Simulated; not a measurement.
# Zhiqinite (Fddd), TiSi2 (72 atoms) in motion, part 2 of 2

How do the atoms of Zhiqinite (Fddd), TiSi2 (72 atoms) move, and what local order do they keep?

Kohn-Sham DFT, LDA, PAW (set soft_2), plane waves.

So far. Step 2 (Dynamics at 300 K): Over the second half of 160 fs the temperature averages 320 K, falling from about 352 to 300 K (means over the first and last quarter of that half). The conserved energy stays within 0.079 meV/atom, peak to peak. From first frame to last Si has the largest mean square displacement, 0.022 Å² at the end; the farthest move is 0.28 Å. The run spans 0.16 ps, too short for its means to be equilibrium values.

The database entry behind the starting cell is an old determination (1939), so it need not match the best structure at ambient conditions.

**4. Single point at the last frame**

The last frame is solved once more, with the analyses that the dynamics left out.

input.yaml

```yaml
crystal:
  lattice:
    - [14.319, 0.0, 0.0]
    - [0.0, 8.236, 0.0]
    - [0.0, 0.0, 8.523]
  atoms:
    - { symbol: Ti, position: [0.24445, 0.24669, 0.25513] }
    - { symbol: Ti, position: [0.08163, 0.74379, 0.24099] }
    - { symbol: Ti, position: [0.08504, 0.26262, 0.75092] }
    - { symbol: Ti, position: [0.252, 0.76005, 0.75516] }
    [... 62 atom lines left out ...]
    - { symbol: Si, position: [0.75322, 0.07334, 0.26388] }
    - { symbol: Si, position: [0.91885, 0.9056, 0.24419] }
    - { symbol: Si, position: [0.82209, 0.16499, 0.49695] }
    - { symbol: Si, position: [0.66628, 0.34053, 0.50742] }
    - { symbol: Si, position: [0.6656, 0.16286, 0.0023] }
    - { symbol: Si, position: [0.83207, 0.33672, 0.00254] }
kpoints:
  mp_grid: { grid: [1, 2, 2] }
hamiltonian:
  xc: lda
scf:
  occupations: { method: gaussian, width: 0.025 }
output:
  forces: true
  stress: true
  populations: true
  dos:
    method: { smearing: { sigma: 0.15 } }
    de: 0.1
    projected: { site_lists: { Si: [Si], Ti: [Ti] } }
  eigenvalues: true
  write_density: true
  write_potential: true
  volumetric_format: npy
  elf: true
```

Run with:

```sh
$ dft run input.yaml --threads 8 --pin off --max-ram 15872MiB --backend cpu --events-out ev --progress --plain --runs-dir out
```

Numbers of over 12 decimals in the logs are rounded to 6 here.

The log of the run:

```text
[...]
Crystal: 72 atoms, lattice volume = 1005.128 Å³
Basis set: ecut = 420 eV, 19645 PW (Γ)
Bands: 312, of which v1, the nominal top of the filled ones, is band 240 counted from 1 (239 counted from 0)
Symmetry: 1 space group operations
[...]
k-points: 4
[...]
SCF iter   1: F=—  HF=-88066.551088 eV  |F-HF|=—  |Δ(HF+E_count)|=         —  Δρ=7.41e-3  dr2=9.92e-1  ethr=1.77e-3  ⟨swp⟩=6.0  Hψ=5408  notcnv=0  defer=21
[...]
SCF iter   7: F=-88066.360681 eV  HF=-88066.360681 eV  |F-HF|=2.24e-8  |Δ(HF+E_count)|=   5.58e-8  Δρ=1.31e-6  dr2=2.90e-8  ethr=2.08e-11  ⟨swp⟩=16.8  Hψ=9009  notcnv=0
SCF 1 converged in 7 iterations: F = -88066.360681 eV  dr2 = 2.90e-8
[...]
SCF converged after 7 iterations
Free energy (F): -88066.360681 eV
[...]
Internal energy: -88066.356956 eV  (E = F + TS)
E sigma→0 (E₀):  -88066.358818 eV
Entropy (-TS):   -0.003725 eV (-0.052 meV/atom)
Fermi energy:    12.251522 eV
[...]
--- Forces (eV/Å), atoms counted from 1 ---
  atom   1  Ti     0.39545905     0.19757134    -0.10871307
  atom   2  Ti     0.41649426     0.14719774     1.43295496
  atom   3  Ti    -0.15457626    -0.46077478     0.47346839
  atom   4  Ti    -0.50742213    -0.34703958    -0.49055649
  atom   5  Ti     0.10486334     0.10248459    -0.88300730
  atom   6  Ti    -0.33919316     0.06495520    -0.16509410
  atom   7  Ti     0.13099309     1.04107365    -0.59727228
  atom   8  Ti     0.78296257    -0.20884560     0.07345308
  atom   9  Si    -0.22097438    -0.22758252    -0.52885093
  atom  10  Si     0.06445451     0.05329781     0.86478033
  atom  11  Si     0.59337899     0.11971893     0.26238282
  atom  12  Si     0.06585177    -0.04284894     0.10377113
  atom  13  Si     0.00241062     0.15172880    -0.73542660
  atom  14  Si    -0.24829171     0.00219562    -0.40943233
[...]
atom  71  Si     0.23263261    -0.25535412     0.20475227
  atom  72  Si     0.28681052    -0.04404237     0.35031964
  max |Σ_I F_I| component: 9.31e-5 eV/Å
--- Stress (GPa, compression-positive) ---
       -3.206994      -0.258012      -0.013634
       -0.258012      -4.690986       0.271202
       -0.013634       0.271202      -3.779767
  P = ⅓ Tr σ = -3.8926 GPa (-38.926 kbar)
--- Band table (eV) ---
[...]
--- Löwdin populations: 72 sites ---
  site symbol       q [e]
     0     Ti     11.6238
     1     Ti     11.6835
     2     Ti     11.6433
[...]
71     Si      4.0964
  spilling = 0.010662 (of n_electrons = 480.000000)
```

Run time: 31 s. Hardware: 8 threads of Arm Neoverse V2, shared host; peak memory 6.1 GiB; 4 min of CPU time.

Numbers from this run:

| Item | Value |
| --- | --- |
| free energy | -88066.3607 eV |
| free energy per atom | -1223.1439 eV/atom |
| SCF cycles | 7 |
| pressure | -3.893 GPa |
| r.m.s. force component | 0.5167 eV/Å |
| longest force | 2.228 eV/Å |
| Fermi energy | 12.25 eV |
| levels partly filled by over 2 per cent | 4 |
| spilling of the projection | 0.01066 |

Length of the force by element:

```csv
element,coordination,atoms,mean length of the force (eV/Å),spread,least,most
Si,all,48,0.697,0.284,0.130,1.40
Ti,all,24,1.02,0.474,0.383,2.23
```

Löwdin charges by element (they lack the spilled electrons, 0.071 e an atom on average):

```csv
element,coordination,atoms,mean charge (e),spread,least,most
Si,all,48,-0.0732,0.0136,-0.104,-0.042
Ti,all,24,0.360,0.0194,0.317,0.387
```

Density of states as counts of states in windows of 1 eV (from the Fermi level), total and the larger projections:

```csv
from (eV),to (eV),total,Ti d,Si p,Si s,Ti s
-18,-13,0.0,0.0,0.0,0.0,0.0
-13,-12,1.3,0.0,0.1,0.6,0.5
-12,-11,9.0,0.1,1.6,4.8,2.3
-11,-10,12.7,0.4,3.8,7.0,1.2
-10,-9,10.2,0.5,3.5,5.3,0.8
-9,-8,18.8,1.6,6.8,9.1,1.0
-8,-7,16.6,1.9,6.2,7.5,0.9
-7,-6,12.0,1.7,3.8,5.8,0.5
-6,-5,18.6,2.2,8.4,6.6,1.1
-5,-4,22.6,3.1,14.5,3.3,1.4
-4,-3,28.1,4.9,17.2,3.6,1.7
-3,-2,37.0,9.5,21.6,3.8,0.9
-2,-1,52.6,22.1,26.0,2.2,0.5
-1,0,48.9,30.5,14.8,1.4,0.3
0,1,20.7,14.1,4.8,0.8,0.2
1,2,33.1,23.3,5.7,2.0,0.4
```

The stored curve holds about 288 of the 480 electrons; the rest, give or take the few that broadening carries across the Fermi level, lie in deeper levels below its range.

The levels nearest the highest filled one (over half full), pooled over k-points and spins:

```csv
level less the highest filled one (eV),occupation
-0.0443,2
-0.0413,2
-0.0247,2.00
-0.0103,1.98
-0.0018,1.92
0,1.90
0.0551,0.146
0.0636,0.053
0.0882,0.001
0.104,0
0.108,0
0.143,0
```

ELF in the ab plane at fractional z = 0.000, with atoms of Ti and Si within 0.2 Å of it. It is the smooth field of the valence electrons, not physical close to the nuclei.

Values, 12 rows by 16 columns, each cell a mean:
```
0.55 0.32 0.46 0.36 0.55 0.55 0.49 0.37 0.44 0.30 0.55 0.52 0.26 0.48 0.31 0.58
0.42 0.53 0.23 0.29 0.61 0.35 0.60 0.27 0.24 0.56 0.44 0.58 0.38 0.25 0.39 0.53
0.51 0.56 0.64 0.61 0.59 0.51 0.55 0.59 0.65 0.61 0.44 0.54 0.61 0.67 0.54 0.53
0.58 0.57 0.43 0.53 0.52 0.52 0.49 0.51 0.42 0.60 0.64 0.59 0.56 0.38 0.59 0.51
0.25 0.49 0.47 0.59 0.32 0.33 0.32 0.60 0.45 0.49 0.24 0.25 0.61 0.42 0.60 0.23
0.41 0.29 0.59 0.54 0.32 0.34 0.33 0.51 0.54 0.28 0.46 0.37 0.42 0.54 0.35 0.41
0.43 0.40 0.59 0.58 0.25 0.48 0.30 0.58 0.58 0.30 0.45 0.38 0.51 0.56 0.46 0.38
0.27 0.58 0.35 0.55 0.36 0.30 0.46 0.49 0.48 0.47 0.26 0.28 0.62 0.35 0.60 0.27
0.66 0.62 0.51 0.56 0.57 0.67 0.62 0.53 0.51 0.53 0.66 0.61 0.58 0.46 0.56 0.61
0.41 0.60 0.54 0.47 0.55 0.35 0.60 0.57 0.55 0.55 0.40 0.55 0.54 0.60 0.51 0.50
0.45 0.48 0.25 0.24 0.62 0.44 0.56 0.23 0.28 0.52 0.45 0.63 0.32 0.29 0.31 0.59
0.51 0.27 0.42 0.39 0.39 0.53 0.33 0.40 0.40 0.30 0.55 0.52 0.31 0.37 0.33 0.48
```
Columns run along a (14.3 Å), rows up along b (8.2 Å). Atoms in or near the plane, at fractional coordinates: Ti at (0.17, 0.00), Ti at (0.00, 0.50), Si at (0.17, 0.66), Si at (0.00, 0.84), Si at (0.00, 0.17), Si at (0.16, 0.35), Ti at (0.50, 0.01), Ti at (0.34, 0.51), Si at (0.50, 0.67), Si at (0.33, 0.85), Si at (0.33, 0.18), Si at (0.49, 0.33), Ti at (0.84, 0.00), Ti at (0.67, 0.49) and more.

Valence density in the ab plane at fractional z = 0.000, with atoms of Ti and Si within 0.2 Å of it. It is the smooth field of the valence electrons, not physical close to the nuclei.

Ten steps, logarithmic in the rise over the least value, from '0' (0.07 × 1e0 e/Å³) to '9' (9.84 × 1e0 e/Å³), each cell a mean:
```
2222379974222222226898521222211489963222
2322246652233223223665322222221256642233
1232223322232123222232222322222223322232
0232222222232013221222223201232222222231
1232222222232223222222223211232222222222
3322233332223332222333222322322233322223
2222222123222222223212322232222321232222
2222320023222222223101322222222310132212
4322232223223442223212322222222322232223
7632233232236885222322222466422222222247
9852222222258997322222223799732222222369
9852222222258997322222224899842222221379
8742233222136775222222223799732222222258
5422332232123432223223222466422322232234
2222320122212222232112322233222320132222
2222321222222222232102222222222320132222
3322332322223332223223222233222332222223
2232222222222223222332222322322223322232
0132222212231013222222223201232222222231
1232222222232123222222223211232222222232
2332245542223222223565323322322246532232
2222378873222222225898522222222479863222
2222489984222222137999621222212589973222
```
Columns run along a (14.3 Å), rows up along b (8.2 Å). Atoms in or near the plane, at fractional coordinates: Ti at (0.17, 0.00), Ti at (0.00, 0.50), Si at (0.17, 0.66), Si at (0.00, 0.84), Si at (0.00, 0.17), Si at (0.16, 0.35), Ti at (0.50, 0.01), Ti at (0.34, 0.51), Si at (0.50, 0.67), Si at (0.33, 0.85), Si at (0.33, 0.18), Si at (0.49, 0.33), Ti at (0.84, 0.00), Ti at (0.67, 0.49) and more.

Mean Löwdin charges: Si -0.07, Ti +0.36 e (they miss 1.1 % of the electrons, so they add up to more than the cell's charge). Charges this small depend on the projection, at times even in sign. Within 0.4 eV of the Fermi level the largest share is Ti d (67 % of the projected weight).

Local excerpt of 11 atoms (numbers count through the whole input) about Ti50, which bears the longest force; x, y, z are measured from there.

```csv
atom,x,y,z,distance (Å),Löwdin charge (e),Fx,Fy,Fz (eV/Å)
Ti50,0.00,0.00,0.00,0.00,0.33,-1.94,-0.74,-0.80
Si64,1.21,0.61,2.00,2.42,-0.04,-0.57,0.30,0.60
Si61,1.02,-0.68,-2.19,2.51,-0.06,0.45,-0.30,-0.16
Si63,-1.33,-0.63,2.10,2.56,-0.08,0.10,-0.59,-0.36
Si62,-1.33,0.55,-2.17,2.60,-0.07,0.20,0.64,-0.29
Si68,2.28,1.26,-0.12,2.61,-0.06,0.02,0.38,0.22
Si67,-0.10,2.64,0.05,2.65,-0.09,-0.32,0.05,-1.16
Si57,2.32,-1.33,0.00,2.67,-0.07,-0.40,-0.52,-0.35
Si44,-2.48,1.23,-0.09,2.77,-0.06,-0.10,0.70,0.32
Si33,-2.51,-1.33,-0.11,2.84,-0.06,0.13,-0.50,0.50
Si58,-0.17,-2.85,-0.01,2.86,-0.07,-0.03,0.33,-0.54
```

**5. Other settings**

Changed here: crystal.symmetry.detect = false, magnetization.spin_polarized = true and starting moments = "other".

input.yaml

```yaml
crystal:
  lattice:
    - [14.319, 0.0, 0.0]
    - [0.0, 8.236, 0.0]
    - [0.0, 0.0, 8.523]
  atoms:
    - { symbol: Ti, position: [0.24445, 0.24669, 0.25513], spin: -2.0 }
    - { symbol: Ti, position: [0.08163, 0.74379, 0.24099], spin: 0.5 }
    - { symbol: Ti, position: [0.08504, 0.26262, 0.75092], spin: 1.0 }
    - { symbol: Ti, position: [0.252, 0.76005, 0.75516], spin: -0.5 }
    [... 62 atom lines left out ...]
    - { symbol: Si, position: [0.75322, 0.07334, 0.26388], spin: -1.0 }
    - { symbol: Si, position: [0.91885, 0.9056, 0.24419], spin: 2.0 }
    - { symbol: Si, position: [0.82209, 0.16499, 0.49695], spin: 4.0 }
    - { symbol: Si, position: [0.66628, 0.34053, 0.50742], spin: 2.0 }
    - { symbol: Si, position: [0.6656, 0.16286, 0.0023], spin: 0.5 }
    - { symbol: Si, position: [0.83207, 0.33672, 0.00254], spin: -2.0 }
  symmetry: { detect: false }
kpoints:
  mp_grid: { grid: [1, 2, 2] }
hamiltonian:
  xc: lda
scf:
  occupations: { method: gaussian, width: 0.025 }
output:
  forces: true
  stress: true
  populations: true
  dos:
    method: { smearing: { sigma: 0.1 } }
    de: 0.1
    projected: { site_lists: { Si: [Si], Ti: [Ti] } }
  eigenvalues: true
magnetization:
  spin_polarized: true
```

The log of the run:

```text
Warning: where an SCF of this run starts from atoms to list the orders of its open shells, Ti (sites 4, 6, 27, 55, from 0) starts with -2.00 μB on its 3d shell, in the place of the -4.00 μB that the deck gives it: its open shells can hold no more by Hund's first rule. To start from spheres of the given moment, type scf.initial_density.shell_occupations: []
[...]
Crystal: 72 atoms, lattice volume = 1005.128 Å³
Basis set: ecut = 420 eV, 19645 PW (Γ)
Bands: 382, of which v1, the nominal top of the filled ones, is band 240 counted from 1 (239 counted from 0)
Symmetry: 1 space group operations
k-points: 4
[...]
Starting moments: Σ|m| = 139.5 μB on 72 of 72 sites
[...]
SCF iter   1: F=—  HF=-88010.253039 eV  |F-HF|=—  |Δ(HF+E_count)|=         —  Δρ=5.86e-2 (↑5.62e-2 ↓5.86e-2)  dr2=1.56e1  dr2_m=2.71e1  M=-0.023 μB ∫|m|=6.774 μB  β_m=0.30  ethr=3.10e-3  ⟨swp⟩=5.8  Hψ=13551  notcnv=0  defer=218
[...]
spin=Collinear: Kerker preconditioning applied to the charge; magnetization (m = ρ↑ − ρ↓) channel mixes plain (no charge-response kernel on spin).
SCF iter   2: F=—  HF=-88032.894883 eV  |F-HF|=—  |Δ(HF+E_count)|=    2.26e1  Δρ=4.13e-2 (↑4.02e-2 ↓4.13e-2)  dr2=8.65e0  dr2_m=1.37e1  M=-0.044 μB ∫|m|=5.515 μB  β_m=0.65  ethr=3.10e-3  ⟨swp⟩=2.0  Hψ=3593  notcnv=0  defer=1055
[...]
SCF iter   4: F=—  HF=-88066.252750 eV  |F-HF|=—  |Δ(HF+E_count)|=   1.39e-1  Δρ=1.01e-3 (↑1.01e-3 ↓9.96e-4)  dr2=4.95e-2  dr2_m=2.00e-3  M=-0.001 μB ∫|m|=0.081 μB  β_m=0.84  ethr=1.87e-4  ⟨swp⟩=2.6  Hψ=4245  notcnv=0  defer=1060
[...]
spin=Collinear: Resta preconditioning applied to the charge; magnetization (m = ρ↑ − ρ↓) channel mixes plain (no charge-response kernel on spin).
SCF iter   5: F=—  HF=-88066.353003 eV  |F-HF|=—  |Δ(HF+E_count)|=   1.00e-1  Δρ=5.79e-4 (↑5.79e-4 ↓5.69e-4)  dr2=3.72e-2  dr2_m=1.82e-5  M=-0.000 μB ∫|m|=0.021 μB  β_m=0.92  ethr=1.03e-5  ⟨swp⟩=2.0  Hψ=4433  notcnv=0  defer=1061
SCF iter   6: F=—  HF=-88066.360524 eV  |F-HF|=—  |Δ(HF+E_count)|=   7.52e-3  Δρ=3.22e-4 (↑3.22e-4 ↓3.18e-4)  dr2=1.19e-2  dr2_m=5.40e-5  M=-0.000 μB ∫|m|=0.016 μB  β_m=0.92  ethr=7.75e-6  ⟨swp⟩=2.0  Hψ=3349  notcnv=0  defer=1061
[...]
SCF iter  12: F=—  HF=-88066.360681 eV  |F-HF|=—  |Δ(HF+E_count)|=   1.57e-8  Δρ=3.78e-7 (↑3.78e-7 ↓3.07e-7)  dr2=5.37e-9  dr2_m=3.46e-10  M=-0.000 μB ∫|m|=0.000 μB  β_m=0.82  ethr=1.08e-11  ⟨swp⟩=2.0  Hψ=4856  notcnv=0  defer=1061
SCF iter  13: F=-88066.360681 eV  HF=-88066.360681 eV  |F-HF|=5.12e-9  |Δ(HF+E_count)|=   1.14e-9  Δρ=2.54e-7 (↑2.20e-7 ↓2.54e-7)  dr2=5.37e-9  dr2_m=1.79e-11  M=0.000 μB ∫|m|=0.000 μB  ethr=1.12e-12  ⟨swp⟩=9.1  Hψ=18947  notcnv=0
SCF 1 converged in 13 iterations: F = -88066.360681 eV  dr2 = 5.37e-9
[...]
WARN: the starting moments were not kept: the SCF closed with an absolute magnetisation of 3.1e-5 μB, where they sum to 139.5 μB in size (72 sites). That is at most 0.1 of that sum. Measured as dr2_m measures the in/out step, that magnetisation stands 1.3e-11 eV from none, [...]
SCF converged after 13 iterations
Magnetization: 0.0000 μB (240.0000 up, 240.0000 down)
Absolute magnetization: 0.0000 μB (∫|ρ↑−ρ↓|, with the PAW one-centre terms)
[...]
Per-site moments (μB) at R_I (Å): [(-2.326416431274978e-6, 1.027505), (3.482248193129123e-7, 1.010830), (6.212672982489641e-7, 1.032839), (-7.300590956287123e-7, 1.034576), (2.624970862256361e-7, 1.002489), [...]
Free energy (F): -88066.360681 eV
[...]
Internal energy: -88066.356956 eV  (E = F + TS)
E sigma→0 (E₀):  -88066.358818 eV
Entropy (-TS):   -0.003725 eV (-0.052 meV/atom)
Fermi energy:    12.251523 eV
[...]
Σ components = -88066.360681   (vs F -88066.360681, Δ=0.00e0)
--- Forces (eV/Å), atoms counted from 1 ---
  atom   1  Ti     0.39549219     0.19757570    -0.10872239
  atom   2  Ti     0.41652453     0.14719524     1.43294915
  atom   3  Ti    -0.15454021    -0.46077408     0.47348089
  atom   4  Ti    -0.50738795    -0.34704085    -0.49055105
[...]
atom  72  Si     0.28681258    -0.04403713     0.35031427
  max |Σ_I F_I| component: 9.03e-5 eV/Å
--- Stress (GPa, compression-positive) ---
       -3.207004      -0.258014      -0.013636
       -0.258014      -4.690994       0.271202
       -0.013636       0.271202      -3.779725
  P = ⅓ Tr σ = -3.8926 GPa (-38.926 kbar)
--- Band table (eV; the first three rows and the last of 8) ---
[...]
--- Löwdin populations: 72 sites ---
  site symbol       q [e]    m [muB]
     0     Ti     11.6238    -0.0000
     1     Ti     11.6835     0.0000
     2     Ti     11.6433     0.0000
[...]
71     Si      4.0964     0.0000
  spilling = 0.010662 (of n_electrons = 480.000000)
```

Run time: 5 min. Hardware: 8 threads; peak memory 12 GiB; 39 min of CPU time.

The program notes that starting moments were not kept. Further notices: filled band counts differ across k points; given moment on shells.

Geometry and reference: those of the single point at the last frame.

Forces differ from those of the single point at the last frame by 0.011 meV/Å r.m.s., 0.0021 % of their size. It took 5 min and 13 cycles; the reference's time can't be set against it, since the two runs asked for unlike analyses.

**6. What came out**

| Quantity | Value |
| --- | --- |
| mean temperature, second half | 320.3 K |
| temperature swing, second half | 23.59 K |
| slope of the conserved energy against time, by least squares | -0.164 meV/atom/ps |
| free energy per atom | -1223.1439 eV/atom |
| density | 4.125 g/cm³ |
| pressure | -3.893 GPa |
| r.m.s. force component | 0.5167 eV/Å |
| wall time of the 3 DFT runs | 8.3 min |

Over the second half of 160 fs the temperature averages 320 K, falling from about 352 to 300 K (means over the first and last quarter of that half). The conserved energy stays within 0.079 meV/atom, peak to peak. The run spans 0.16 ps, too short for its means to be equilibrium values. 4 levels are partly filled, by over 2 % (on the run's k-points): at this level the cell shows no clear gap.

What to keep in mind: The dynamics ran on a 1×1×1 mesh and the single point on 1×2×2, so their forces and energies differ by that too. The pressure of -3.9 GPa is that of one thermal frame at a volume set beforehand, without the kinetic term.

[Logs are printed without paths, hosts, clocks, repeated set-up lines and the standing remarks that a program may print on its own settings, such as how far it seeks lower states.]

[Hosts, paths, dates, database ids (printed as entryN), source tags and the programs' standing remarks are cut or masked in the printed files.]
